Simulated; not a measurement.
# Angle-resolved view of trilayer MgCl2, part 2 of 3

How far below the vacuum do the levels of trilayer MgCl2 lie, and where along the normal do they sit?

DFT, PBEsol, plane-wave PAW, default files, scalar-relativistic.

So far: Set-up; Relaxing the atoms.

## 3. Bands by layer

This is the main run. States are solved along the surface zone's path and weighed by where they lie along the normal, since photoemission sees the top layers.

File input.yaml:

```yaml
crystal:
  lattice:
    - [3.933483, 0.0, 0.0]
    - [0.0, 3.933483, 0.0]
    - [0.0, 0.0, 28.9906129046]
  atoms:
    - { symbol: Cl, position: [0.0, 0.5, 0.7124352608] }
    - { symbol: Mg, position: [0.5, 0.5, 0.6674912929] }
    - { symbol: Cl, position: [0.5, 0.0, 0.6229681228] }
    - { symbol: Cl, position: [0.0, 0.5, 0.5443890968] }
    - { symbol: Mg, position: [0.5, 0.5, 0.5] }
    - { symbol: Cl, position: [0.5, 0.0, 0.4556109032] }
    - { symbol: Cl, position: [0.0, 0.5, 0.3770318772] }
    - { symbol: Mg, position: [0.5, 0.5, 0.3325087071] }
    - { symbol: Cl, position: [0.5, 0.0, 0.2875647392] }
kpoints:
  mp_grid: { grid: [8, 8, 1] }
scf:
  occupations: { method: fermi_dirac, width: 0.02 }
  n_extra_bands: 14
hamiltonian:
  xc: pbesol
  pseudopotentials: { kind: paw }
output:
  forces: true
  write_potential: true
  volumetric_format: []
  efg: { contact_densities: true }
  dos:
    projected: true
    de: 0.05
    e_range: [-30, 12]
    method: { smearing: { sigma: 0.12, scheme: gaussian } }
  eigenstates:
    kpoints:
      - [0.5, 0.5, 0.0]
      - [0.475, 0.475, 0.0]
      - [0.45, 0.45, 0.0]
      - [0.425, 0.425, 0.0]
      - [0.4, 0.4, 0.0]
      - [0.375, 0.375, 0.0]
      # [... 40 more points ...]
      - [0.5, 0.42857143, 0.0]
      - [0.5, 0.46428571, 0.0]
    e_range: [-8.0, 6.0]
    unfold:
      supercell_matrix: [[1, 0, 0], [0, 1, 0], [0, 0, 1]]
      layers:
        axis: 3
        edges: [0.149589, 0.35477, 0.432794, 0.567206, 0.645229, 0.85041]
```

Launch:

```
$ dft run input.yaml --threads 4 --pin off --max-ram 10240MiB --backend cpu --events-out ev --progress --plain --runs-dir out
```

Numbers of over 12 decimals in the logs are rounded to 6 here.

Log:

```text
[...]
Crystal: 9 atoms, lattice volume = 448.551 Å³
Basis set: ecut = 420 eV, 8833 PW (Γ), exchange–correlation on 54×54×400 points (8 copies of the dense FFT grid, shifted against one another)
Bands: 50, of which v1, the nominal top of the filled ones, is band 36 counted from 1 (35 counted from 0)
Symmetry: 8 space group operations
[...]
k-points: 15 of 64
[...]
SCF iter   1: F=—  HF=-12116.621236 eV  |F-HF|=—  |Δ(HF+E_count)|=         —  Δρ=2.09e-3  dr2=2.74e-2  ethr=1.77e-3  ⟨swp⟩=8.9  Hψ=3908  notcnv=0  defer=20
[...]
SCF iter   7: F=-12116.616967 eV  HF=-12116.616967 eV  |F-HF|=4.80e-10  |Δ(HF+E_count)|=   2.69e-7  Δρ=2.27e-6  dr2=5.33e-8  ethr=1.39e-10  ⟨swp⟩=22.4  Hψ=6461  notcnv=0
SCF 1 converged in 7 iterations: F = -12116.616967 eV  dr2 = 5.33e-8
[...]
NSCF: frozen V_eff on 48 k-points
[...]
SCF converged after 7 iterations
Free energy (F): -12116.616967 eV
[...]
Internal energy: -12116.616967 eV  (E = F + TS)
E sigma→0 (E₀):  -12116.616967 eV
Fermi energy:    -1.015912 eV
[...]
--- Forces (eV/Å), atoms counted from 1 ---
  atom   1  Cl    -0.00000000    -0.00000000     0.03119794
  atom   2  Mg     0.00000000     0.00000000     0.04248559
  atom   3  Cl    -0.00000000     0.00000000     0.02609865
  atom   4  Cl    -0.00000000     0.00000000    -0.00240545
  atom   5  Mg     0.00000000     0.00000000    -0.00000000
  atom   6  Cl    -0.00000000    -0.00000000     0.00240545
  atom   7  Cl    -0.00000000     0.00000000    -0.02609865
  atom   8  Mg     0.00000000     0.00000000    -0.04248559
  atom   9  Cl    -0.00000000    -0.00000000    -0.03119794
  max |Σ_I F_I| component: 4.64e-16 eV/Å
--- PAW observables at the nuclei: V_zz in 10²¹ V/m², potentials from the cell's mean, atoms counted from 1 ---
  atom   1  Cl V_zz =    +8.039843   η = 0.8617   by run symmetry: allowed
            electrostatic potential = -1767.624487 V   contact ρ = 24016.022669 e/Å³
  atom   2  Mg V_zz =    +0.721722   η = 0.0259   by run symmetry: allowed
            electrostatic potential = -1092.100093 V   contact ρ = 7762.546117 e/Å³
  atom   3  Cl V_zz =    -7.963678   η = 0.9899   by run symmetry: allowed
            electrostatic potential = -1767.586836 V   contact ρ = 24016.201456 e/Å³
  atom   4  Cl V_zz =    +7.949060   η = 0.9937   by run symmetry: allowed
            electrostatic potential = -1767.593504 V   contact ρ = 24016.177161 e/Å³
  atom   5  Mg V_zz =    +0.759393   η = 0.0000   by run symmetry: allowed
            electrostatic potential = -1092.109805 V   contact ρ = 7762.566981 e/Å³
  atom   6  Cl V_zz =    +7.949060   η = 0.9937   by run symmetry: allowed
            electrostatic potential = -1767.593504 V   contact ρ = 24016.177161 e/Å³
  atom   7  Cl V_zz =    -7.963678   η = 0.9899   by run symmetry: allowed
            electrostatic potential = -1767.586836 V   contact ρ = 24016.201456 e/Å³
  atom   8  Mg V_zz =    +0.721722   η = 0.0259   by run symmetry: allowed
            electrostatic potential = -1092.100093 V   contact ρ = 7762.546117 e/Å³
  atom   9  Cl V_zz =    +8.039843   η = 0.8617   by run symmetry: allowed
            electrostatic potential = -1767.624487 V   contact ρ = 24016.022669 e/Å³
--- Band table (eV; the first three rows and the last of 15) ---
  k-point 0: bands = [... 32 lower, -3.5988, -3.5988, -3.5140, -3.5140, 1.4223, 1.8993, 2.5745, 2.7709, ... 10 higher]
  k-point 1: bands = [... 32 lower, -3.6223, -3.5907, -3.5883, -3.5194, 1.7652, 2.1644, 2.7563, 3.0102, ... 10 higher]
  k-point 2: bands = [... 32 lower, -3.6295, -3.5847, -3.5741, -3.5330, 2.5128, 2.6957, 2.9576, 3.6205, ... 10 higher]
  k-point 14: bands = [... 32 lower, -4.3800, -4.2322, -3.8701, -3.5928, 3.0523, 3.0523, 3.5736, 3.5736, ... 10 higher]
```

It took 40 s on 4 threads of Intel Xeon at 2.70GHz, shared host; peak memory 1.3 GiB; 2.5 min of CPU time.

In the SCF lines HF is the Harris–Foulkes energy and dr2 the Hartree energy of the density residual, in eV; the loop may stop once dr2 is under the threshold and the program's other checks hold. Hψ counts applications of the Hamiltonian.

This step gave:

```yaml
free_energy: -12116.6170 eV
fermi_energy: -1.016 eV
zero_of_energy: valence-band maximum
share_of_occupied_states_in_no_projected_shell: 0.0084 of the occupied states in the window
```

A(k,E), total over k along the path and E. Zero: valence-band maximum.

Ten even steps from '0' (0.0 eV⁻¹) to '9' (9.3 eV⁻¹), each cell a mean:
```
443334331122322112310013553344
333433333310001231011123334333
332100122333333323432220001233
000000002212222221000000000000
000000000122122100000000000000
000000000001110000000000000000
000000000000000000000000000000
000000000000000000000000000000
000000000000000000000000000000
000000000000000000000000000000
000000000000000000000000000000
000000000000000000000000000000
000000000000000000000000000000
223345678899999888777766543322
777765555443334555666667888877
998888776789998777777777656899
444444457765556554333333455544
222345431100000134332222222222
332210000000000000122222222333
000000000000000000000000000000
000000000000000000000000000000
000000000000000000000000000000
```
Columns: k along the path (Å⁻¹) from 0 to 2.73; rows upwards: E (eV) from -5.20 to 8.07.

A(k,E), top over k along the path and E. Zero: valence-band maximum.

Ten even steps from '_' (0.01 eV⁻¹) to '@' (2.13 eV⁻¹), each cell a mean:
```
----::--==----::....----------....--++--..__..::****--------
========------::--::..______..::==--________..::::--========
::::::..____..::::::::::::::----....::........________::::::
________________::::::::::::::::::..________________________
__________________..::::::::::..____________________________
________________________..__________________________________
____________________________________________________________
____________________________________________________________
____________________________________________________________
____________________________________________________________
____________________________________________________________
____________________________________________________________
____________________________________________________________
..::::::--====++**##########%%%%%%%%%%########**++----::::..
%%%%%%%%####****++====--------------======++++**%%@@@@@@%%%%
##****************##%%%%%%%%%%**++====--------------==++**##
----------======++++==========++++--::::::::::::::::--------
::::::::------::..____________..::==++==============--::::::
::::....______________________________..::::::........::::::
____________________________________________________________
____________________________________________________________
____________________________________________________________
```
Columns: k along the path (Å⁻¹) from 0 to 2.73; rows upwards: E (eV) from -5.20 to 8.07.

A(k,E), middle over k along the path and E. Zero: valence-band maximum.

Ten even steps from '0' (0.01 eV⁻¹) to '9' (2.90 eV⁻¹), each cell a mean:
```
554333321000000012210013323455
111332233310001221011222343111
333100112344443323322221001333
000000001112221121000000000000
000000000111011100000000000000
000000000001110000000000000000
000000000000000000000000000000
000000000000000000000000000000
000000000000000000000000000000
000000000000000000000000000000
000000000000000000000000000000
000000000000000000000000000000
000000000000000000000000000000
233346778899999887777766543332
556543334332223444445556677655
998888876678998766677776555799
444433457765455544332233555544
222235542100001233322222111222
333220000000000000122333333333
000000000000000000000000000000
000000000000000000000000000000
000000000000000000000000000000
```
Columns: k along the path (Å⁻¹) from 0 to 2.73; rows upwards: E (eV) from -5.20 to 8.07.

Peaks of A(k,E) at the labelled points: for each region the eleven nearest the zero at most, each over 6 % of that point's highest, and the highest may be left out; weight and spread sum the levels within three half widths or 0.3 eV, so near peaks share levels. Peaks of the spectral function, the first 40 of 97 rows:

```
point  weight on  E (eV)  A (1/eV)  weight near the peak  rms spread of levels (eV)
    M      total   -3.22     3.924                     2                      0.117
    M      total      -3     4.213                     3                       0.21
    M      total   -2.72     3.946                     2                       0.14
    M      total    -2.1     4.128                     1                          0
    M      total    -1.7     7.348                     4                      0.126
    M      total   -1.46     8.574                     4                      0.126
    M      total   -1.14     13.47                     7                      0.118
    M      total   -1.04     12.76                     7                      0.118
    M      total   -0.88     11.09                     8                      0.151
    M      total   -0.36     4.413                     2                      0.139
    M      total   -0.08     3.969                     2                      0.139
    M        top      -3     0.877                 0.538                      0.183
    M        top   -2.72     0.908                 0.466                       0.14
    M        top    -2.1     0.925                 0.236                          0
    M        top   -1.74     1.226                 0.621                      0.139
    M        top   -1.46     1.343                 0.621                      0.139
    M        top   -0.86     3.324                 1.837                      0.143
    M        top   -0.36     0.956                 0.304                      0.123
    M        top    -0.1     0.449                 0.304                      0.123
    M        top    6.56     1.184                 0.348                          0
    M        top    7.08     2.038                 0.622                          0
    M        top    7.78      1.18                 0.494                       0.13
    M     middle   -3.24     1.829                 0.606                      0.072
    M     middle   -2.72     1.285                 0.412                        0.1
    M     middle    -2.1     1.493                 0.388                          0
    M     middle   -1.66     2.454                 1.152                      0.101
    M     middle   -1.48      2.62                 1.152                      0.101
    M     middle   -1.14     4.472                 1.861                      0.108
    M     middle   -0.34     0.709                  0.59                      0.101
    M     middle   -0.08     1.725                  0.59                      0.101
    M     middle    6.56     2.655                 0.829                          0
    M     middle    7.08     0.359                 0.059                          0
    M     middle    7.78     3.132                 1.318                      0.125
    Γ      total   -2.06     4.836                     2                      0.083
    Γ      total   -1.92     5.413                     3                      0.158
    Γ      total   -1.42     13.58                     7                      0.134
    Γ      total   -0.62       4.6                     1                          0
    Γ      total    -0.1     14.48                     7                      0.089
    Γ      total    4.94     3.407                     1                          0
    Γ      total    5.42     3.486                     1                          0
```

The DOS has structure finer than the step of the table below, so its rows give means over 1 eV, whole bins alone (the curve runs from -15.0 to 9.32 eV). Peaks (eV: height): total -12.7: 31.6, -1.4: 21.3, -0.9: 16.0, -0.1: 26.9; Cl 3p -1.4: 20.8, -0.9: 15.7, -0.1: 26.7; Cl 3s -12.7: 30.7; Mg 3s 6.5: 1.80, 6.8: 2.49, 7.5: 1.38, 8.6: 1.52; Mg 3p* 8.5: 9.58, 9.1: 7.42.

* holds the states left over by the projection beside any projected weight of its own. DOS against E, zero at the valence-band maximum; means over each step; values in states/eV/cell:

```
E (eV)   total    Cl 3p   Cl 3s    Mg 3s  Mg 3p*
   -14  1.1e-4        0  8.9e-5   2.0e-5       0
   -13    11.0   0.0373    10.4    0.529  7.0e-4
   -12   0.987  0.00309   0.976  0.00638  7.8e-5
   -11       0        0       0        0       0
   -10       0        0       0        0       0
    -9       0        0       0        0       0
    -8       0        0       0        0       0
    -7       0        0       0        0       0
    -6       0        0       0        0       0
    -5       0        0       0        0       0
    -4  1.6e-4   1.3e-4       0   3.2e-5       0
    -3    3.79     3.14  0.0496    0.570  0.0335
    -2    8.46     7.96  0.0785    0.296   0.124
    -1    14.1     13.8  0.0433   0.0552   0.187
     0    9.64     9.56  0.0102  0.00835  0.0621
     1       0        0       0        0       0
     2       0        0       0        0       0
     3       0        0       0        0       0
     4       0        0       0        0       0
     5   0.205   0.0196  0.0307    0.144  0.0110
     6    1.47    0.168   0.126    0.837   0.336
     7    5.45    0.390   0.153     1.66    3.25
     8    6.98    0.263  0.0430    0.783    5.89
```

Sums over each group's atoms; a table of it gives point samples, which can step over narrow peaks. The DOS of the group by E, zero at the valence-band maximum; 7 of 9 lines; values in states/eV:

```
E (eV)  other layers: Cl 3p  other layers: Cl 3s  layer 1: Cl 3p  layer 3: Cl 3p  layer 1: Cl 3s  layer 3: Cl 3s  layer 2: Mg 3s
   -14                    0                    0               0               0               0               0               0
   -13               0.0210                 5.10         0.00354         0.00565           0.706            1.57           0.279
   -12                    0               1.3e-4               0               0          3.1e-5          2.9e-5               0
   -11                    0                    0               0               0               0               0               0
   -10                    0                    0               0               0               0               0               0
    -9                    0                    0               0               0               0               0               0
    -8                    0                    0               0               0               0               0               0
    -7                    0                    0               0               0               0               0               0
    -6                    0                    0               0               0               0               0               0
    -5                    0                    0               0               0               0               0               0
    -4                    0                    0               0               0               0               0               0
    -3                 2.58               0.0335           0.268           0.740         0.00861         0.00373           0.193
    -2                 5.46               0.0596           0.923            1.45          0.0164          0.0145           0.102
    -1                 8.85               0.0278            2.59            1.72         0.00739         0.00678          0.0163
     0                 9.90              0.00802            1.97            2.51          4.5e-4         0.00273         0.00249
     1                    0                    0               0               0               0               0               0
     2                    0                    0               0               0               0               0               0
     3                    0                    0               0               0               0               0               0
     4                    0                    0               0               0               0               0               0
     5              0.00599               0.0131         0.00205          6.9e-4         0.00206         0.00309          0.0230
     6               0.0761               0.0614          0.0216          0.0234          0.0182          0.0184           0.233
     7                0.353                0.139          0.0862          0.0855          0.0334          0.0324           0.739
     8                0.156               0.0256          0.0356          0.0386         0.00597         0.00562           0.205
     9               0.0817              0.00848          0.0196          0.0196         0.00249         0.00223          0.0771
```

This run's widths, added to any smearing of the DOS itself: Gaussian 0.35 eV, Lorentzian 0.1 eV plus 0.05 an eV of depth. Intensity against binding energy, zero at the valence-band maximum; values in % of the maximum within 13 eV:

```
binding energy (eV)  21.2 eV  150 eV  1486.7 eV  5950 eV  9251.7 eV
               -1.0     1.65    1.70       1.09    0.393      0.296
               -0.5     5.45    5.52       3.41     1.08      0.761
                0.0     80.2    80.0       48.7     14.5       9.71
                0.5     72.8    74.4       43.9     13.2       8.90
                1.0     82.3    84.0       49.9     15.1       10.3
                1.5     86.8    87.9       53.2     16.3       11.2
                2.0     48.0    48.5       30.7     10.0       7.15
                2.5     30.5    31.7       20.6     7.39       5.53
                3.0     20.1    20.6       13.8     5.01       3.76
                3.5     3.74    3.88       2.70     1.06      0.830
                4.0     1.32    1.44       1.08    0.511      0.431
                4.5    0.766   0.894      0.744    0.414      0.367
                5.0    0.518   0.657      0.615    0.392      0.361
                5.5    0.379   0.534      0.565    0.403      0.380
                6.0    0.291   0.467      0.559    0.434      0.416
                6.5    0.231   0.435      0.583    0.484      0.470
                7.0    0.189   0.428      0.635    0.555      0.543
                7.5    0.157   0.443      0.719    0.652      0.642
                8.0    0.133   0.482      0.842    0.785      0.777
                8.5    0.114   0.550       1.02    0.971      0.964
                9.0   0.0990   0.659       1.28     1.24       1.23
                9.5   0.0867   0.833       1.68     1.65       1.64
               10.0   0.0766    1.12       2.33     2.30       2.29
               10.5   0.0682    1.64       3.47     3.44       3.44
               11.0   0.0612    2.68       5.75     5.72       5.72
               11.5        -    5.25       11.3     11.3       11.3
               12.0        -    14.1       30.5     30.5       30.5
               12.5        -    40.0       87.1     87.0       87.0
               13.0        -    35.1       77.2     77.3       77.3
               13.5        -    12.2       27.1     27.1       27.1
               14.0        -    4.78       10.5     10.5       10.5
               14.5        -    2.48       5.41     5.40       5.40
```

(Part 2 of 3 ends here.)

[Logs are printed without paths, hosts, clocks, repeated set-up lines and the standing remarks that a program may print on its own settings, such as how far it seeks lower states.]

[Hosts, paths, dates, database ids (printed as entryN), source tags and the programs' standing remarks are cut or masked in the printed files.]

[Maps of the electrostatic potential energy from the program leave out the sawtooth potential of an applied field or a dipole correction, so their vacuum need not be flat; work functions include it.]
